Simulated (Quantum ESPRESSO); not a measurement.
# NaCl (Fm-3m): potentials for phonons, part 3 of 3

Wanted: the same phonon run on NaCl (Fm-3m) at several levels.

Quantum ESPRESSO 7.5; DFT LDA, scalar-relativistic, plane waves, PseudoDojo norm-conserving pseudopotentials.

So far, mean static dielectric tensor (ions relaxed, fixed cell): step 6 (modes with the sum rule) 5.49.

The database entry behind the starting cell differs from later determinations by our own check (an axis about 0.4 % short against later determinations), so it need not match the best structure at ambient conditions.

## (9) Self-consistent run for the response, LDA, GBRV ultrasoft

Level of this step: DFT LDA, scalar-relativistic, plane waves, GBRV ultrasoft pseudopotentials (Quantum ESPRESSO).

Contents of scf.in:

```
&control
   calculation = 'scf'
   prefix = 'x'
   outdir = './tmp'
   pseudo_dir = './pseudo'
   tprnfor = .true.
   tstress = .true.
/
&system
   ibrav = 0
   nat = 2
   ntyp = 2
   ecutwfc = 45.0
   ecutrho = 270.0
   occupations = 'fixed'
   nbnd = 10
/
&electrons
   conv_thr = 1.0d-12
   mixing_beta = 0.7
   electron_maxstep = 100
/
ATOMIC_SPECIES
 Na     22.9898  Na.upf
 Cl     35.4500  Cl.upf
CELL_PARAMETERS angstrom
     0.000000000    2.736516121    2.736516121
     2.736516121    0.000000000    2.736516121
     2.736516121    2.736516121    0.000000000
ATOMIC_POSITIONS crystal
 Na     0.000000000   0.000000000   0.000000000
 Cl     0.500000000   0.500000000   0.500000000
K_POINTS automatic
 6 6 6 0 0 0
```

On the command line:

```bash
OMP_NUM_THREADS=1 mpirun -n 4 pw.x -nk 4 -in scf.in > scf.out
```

Log:

```text
[banners, grids, parts of the stress and lines that vanish by symmetry left out]
[banner, memory and clock lines left out]
Program PWSCF v.7.5

[...]
kinetic-energy cutoff     =      45.0000  Ry
     charge density cutoff     =     270.0000  Ry
     scf convergence threshold =      1.0E-12
[...]
Exchange-correlation=  SLA  PZ   NOGX NOGC
                           (   1   1   0   0   0   0   0)
[...]
48 Sym. Ops., with inversion, found
[...]
number of k points=    16
[...]
End of self-consistent calculation
[...]
highest occupied, lowest unoccupied level (ev):     1.4753    6.5205
!    total energy              =    -128.68646147 Ry
[...]
convergence has been achieved in  10 iterations
[...]
atom    1 type  1   force =    -0.00000000   -0.00000000    0.00000000
     atom    2 type  2   force =     0.00000000    0.00000000    0.00000000
     Total force =     0.000000     Total SCF correction =     0.000000
[...]
total   stress  (Ry/bohr**3)                   (kbar)     P=       -0.24
[...]
XML data file, charge density, pseudopotentials, collected wavefunctions
```

It took 2.9 s on 4 MPI ranks of Intel Xeon Platinum 8375C at 2.90GHz (Ice Lake), shared host.

Numbers from this step:

- pressure: -0.02400 GPa

## (10) Linear response at Γ, LDA, GBRV ultrasoft

It starts from a fresh copy of the ground state of step 9.

Contents of ph.in:

```
phonons
&inputph
   prefix = 'x'
   outdir = './tmp'
   fildyn = 'g.dyn'
   tr2_ph = 1.0d-18
   epsil = .true.
/
0.000000000000 0.000000000000 0.000000000000
```

On the command line:

```bash
OMP_NUM_THREADS=1 mpirun -n 4 ph.x -nk 4 -in ph.in > ph.out
```

Log:

```text
[banners, grids, parts of the stress and lines that vanish by symmetry left out]
[banner, memory and clock lines left out]
Program PHONON v.7.5

[...]
Exchange-correlation= PZ
                           (   1   1   0   0   0   0   0)
[...]
kinetic-energy cut-off    =      45.0000  Ry
     charge density cut-off    =     270.0000  Ry
     convergence threshold     =      1.0E-18
[...]
Exchange-correlation= PZ
                           (   1   1   0   0   0   0   0)
[...]
q = (   0.0000000   0.0000000   0.0000000 )
     49 Sym.Ops. (with q -> -q+G )
     G cutoff =  365.7866  (  20827 G-vectors)     FFT grid: ( 40, 40, 40)
     G cutoff =  243.8577  (  11191 G-vectors)  smooth grid: ( 32, 32, 32)
     number of k points=    16
[...]
Mode symmetry, O_h (m-3m)  point group:
[...]
Dielectric constant
[...]
End of electric fields calculation
          Dielectric constant in cartesian axis
[...]
Ey  (       -0.00000        1.07641       -0.00000 )
      Ez  (       -0.00000       -0.00000        1.07641 )
           atom    2  Cl    Mean Z*:       -1.07683
      Ex  (       -1.07683        0.00000       -0.00000 )
      Ey  (        0.00000       -1.07683       -0.00000 )
      Ez  (       -0.00000       -0.00000       -1.07683 )
          Effective charges Sum: Mean:       -0.00043
[...]
Effective charges (d Force / dE) in cartesian axis with asr applied:
           atom    1  Na    Mean Z*:        1.07662
[...]
atom    2  Cl    Mean Z*:       -1.07662
[...]
q = (    0.000000000   0.000000000   0.000000000 )
[...]
freq (    1) =      -0.378571 [THz] =     -12.627784 [cm-1]
     freq (    2) =      -0.378571 [THz] =     -12.627784 [cm-1]
     freq (    3) =      -0.378571 [THz] =     -12.627784 [cm-1]
     freq (    4) =       5.654470 [THz] =     188.612819 [cm-1]
     freq (    5) =       5.654470 [THz] =     188.612819 [cm-1]
     freq (    6) =       5.654470 [THz] =     188.612819 [cm-1]
[...]
Mode symmetry, O_h (m-3m)  point group:
     freq (   1-   3) =        -12.6  [cm-1]   --> T_1u G_15  G_4- I
     freq (   4-   6) =        188.6  [cm-1]   --> T_1u G_15  G_4- I
```

Elapsed: 22 s, on 4 MPI ranks; 85 s of CPU time.

Numbers from this step:

```yaml
miss_of_the_charge_sum_rule: 4.20e-4 e
largest_acoustic_frequency_at_the_zone_centre_before_the_sum_rule: -12.63 cm⁻¹
highest_optical_zone_centre_mode_no_lo_to_term: 188.6 cm⁻¹
lowest_optical_zone_centre_mode: 188.6 cm⁻¹
mean_high_frequency_dielectric_constant: 2.679
largest_born_charge_in_size_third_of_the_trace: 1.077 e
```

Born charge (rows field, columns displacement), before the sum rule (e), principal values of the symmetric part by kind of site:

| atom | atoms with these values | low | middle | high | mean |
| --- | --- | --- | --- | --- | --- |
| Na1 | 1 | 1.08 | 1.08 | 1.08 | 1.08 |
| Cl2 | 1 | -1.08 | -1.08 | -1.08 | -1.08 |

In full for Cl2:

```
-1.08  0.00  0.00
 0.00 -1.08  0.00
 0.00  0.00 -1.08
```

The acoustic modes at Γ come out as far as 12.6 cm⁻¹ from zero, where they should vanish, a sizeable error of basis and grid; the Born charges miss their sum rule by 4.2e-4 e, which is good.

## (11) Modes with the sum rule, LDA, GBRV ultrasoft

Contents of dynmat.in:

```
&input
   fildyn = 'g.dyn'
   asr = 'simple'
   fileig = 'dynmat.eig'
   lperm = .true.
/
```

On the command line:

```bash
dynmat.x -in dynmat.in > dynmat.out
```

Log:

```text
[banners, grids, parts of the stress and lines that vanish by symmetry left out]
[banner, memory and clock lines left out]
Program DYNMAT v.7.5

     Reading Dynamical Matrix from file g.dyn
     ...Force constants read
     ...epsilon and Z* read
     A direction for q was not specified:TO-LO splitting will be absent

     Polarizability (A^3 units)
     multiply by 0.641166 for Clausius-Mossotti correction
         5.475934   -0.000000   -0.000000
        -0.000000    5.475934    0.000000
[...]
IR activities are in (D/A)^2/amu units

# mode   [cm-1]    [THz]      IR
    1     -0.00   -0.0000    0.0000
    2     -0.00   -0.0000    0.0000
    3     -0.00   -0.0000    0.0000
    4    189.20    5.6719    1.9176
    5    189.20    5.6719    1.9176
    6    189.20    5.6719    1.9176

Electronic dielectric permittivity tensor (relative, adimensional)
[...]
... with zone-center polar mode contributions
[...]
0.000000    5.466771    0.000000
         0.000000    0.000000    5.466771
```

The job ended after 0.57 s (1 thread).

This step gave:

| Item | Value |
| --- | --- |
| highest optical zone-centre mode (no LO-TO term) | 189.2 cm⁻¹ |
| lowest optical zone-centre mode | 189.2 cm⁻¹ |
| mean static dielectric constant | 5.467 |

Unit eigenvectors of the mass-weighted matrix after the sum rule; no LO-TO term. The modes at Γ (shares of kinetic energy by element, %):

| mode | frequency (cm⁻¹) | symmetry | Na % | Cl % |
| --- | --- | --- | --- | --- |
| 1 | 0.0 | acoustic | 39 | 61 |
| 2 | 0.0 | acoustic | 39 | 61 |
| 3 | 0.0 | acoustic | 39 | 61 |
| 4 | 189.2 | T1u | 61 | 39 |
| 5 | 189.2 | T1u | 61 | 39 |
| 6 | 189.2 | T1u | 61 | 39 |

With LDA and GBRV ultrasoft the highest optical mode lies at 189 cm⁻¹, +0.4 % from the first level, in a cell 0.4 % larger.

## (12) Modes along a direction of q (0 0 1)

Contents of dynmat.in:

```
&input
   fildyn = 'g.dyn'
   asr = 'simple'
   fileig = 'dynmat.eig'
   q(1) = 0.0
   q(2) = 0.0
   q(3) = 1.0
/
```

On the command line:

```bash
dynmat.x -in dynmat.in > dynmat.out
```

Log:

```text
[banner, memory and clock lines left out]
Program DYNMAT v.7.5

     Reading Dynamical Matrix from file g.dyn
     ...Force constants read
     ...epsilon and Z* read

     Polarizability (A^3 units)
     multiply by 0.641166 for Clausius-Mossotti correction
         5.475934   -0.000000   -0.000000
        -0.000000    5.475934    0.000000
        -0.000000    0.000000    5.475934

     IR activities are in (D/A)^2/amu units

# mode   [cm-1]    [THz]      IR
    1     -0.00   -0.0000    0.0000
    2     -0.00   -0.0000    0.0000
    3      0.00    0.0000    0.0000
    4    189.20    5.6719    1.9176
    5    189.20    5.6719    1.9176
    6    270.27    8.1024    1.9176
```

It took 0.57 s on 1 thread.

This step gave:

| Property | Result |
| --- | --- |
| highest mode moved by the LO-TO term | 270.3 cm⁻¹ |

Zone-centre frequencies as printed; negative means imaginary. Modes:

| mode | frequency (cm⁻¹) |
| --- | --- |
| 1 | 0 |
| 2 | 0 |
| 3 | 0 |
| 4 | 189.2 |
| 5 | 189.2 |
| 6 | 270.3 |

The field moves one mode, from 189 to 270 cm⁻¹; the others stay.

## (13) All levels side by side

Simple sum rule. Levels:

| functional | potentials | ecutwfc (Ry) | k mesh | volume (Å³/atom) | pressure (GPa) | gap (eV) | optical mode 1 (cm⁻¹) | optical mode 2 (cm⁻¹) | optical mode 3 (cm⁻¹) | mean ε∞ | CPU time (s) |
| --- | --- | --- | --- | --- | --- | --- | --- | --- | --- | --- | --- |
| LDA | PseudoDojo norm-conserving | 88 | 6x6x6 | 20.41 | 0 | 5.071 | 188.4 | 188.4 | 188.4 | 2.682 | 199 |
| LDA | GBRV ultrasoft | 45 | 6x6x6 | 20.49 | -0.02 | 5.045 | 189.2 | 189.2 | 189.2 | 2.679 | 96.1 |

## (14) Summary of results

| Property | Result |
| --- | --- |
| space group after relaxation | Fm-3m |
| volume per atom | 20.4 Å³ |
| gap on the k-mesh | 5.07 eV |
| highest optical zone-centre mode (no LO-TO term) | 188.4 cm⁻¹ |
| highest mode moved by the LO-TO term | 269.7 cm⁻¹ |
| mean high-frequency dielectric constant | 2.68 |
| largest Born charge in size (third of the trace) | 1.08 e |
| mean static dielectric constant | 5.49 |
| imaginary optical modes at the zone centre, first level (no q mesh in this session) | none |
| highest listed optical mode, LDA with PseudoDojo NC | 188.4 cm⁻¹ |
| highest listed optical mode, LDA with GBRV ultrasoft | 189.2 cm⁻¹ |

**Reading.** Counted from their means, the levels span 0.4 % in volume and 0.4 % in the highest listed mode, with one functional throughout. Left out of this account: PBE with PseudoDojo NC, since it is gradient-corrected and no frozen-mode check or second program bears its response out. What is said of the levels holds for those shown. At the LDA level the optical modes of NaCl (Fm-3m) at the zone centre (no LO-TO term) lie at 188 cm⁻¹. Along the directions run, the highest mode that the macroscopic field moves lies at 270 cm⁻¹. Lattice motion raises the mean dielectric constant from 2.682 to 5.492. The Born charge of Cl is -1.076 e against a formal charge of -1, close to the ionic value. The Lyddane-Sachs-Teller relation holds: (ωLO/ωTO)² is 2.05 and ε₀/ε∞ is 2.05. These are harmonic frequencies at zero temperature: anharmonic shifts and linewidths and thermal expansion are left out. The LDA runs differ in the fit of the correlation energy, Perdew-Zunger in some and Perdew-Wang in others.

[Host names and launcher messages were left out of these logs when they were recorded.]

[Logs are printed without paths, hosts, clocks, repeated set-up lines and the standing remarks that a program may print on its own settings, such as how far it seeks lower states.]

[Hosts, paths, dates, database ids (printed as entryN), source tags and the programs' standing remarks are cut or masked in the printed files.]
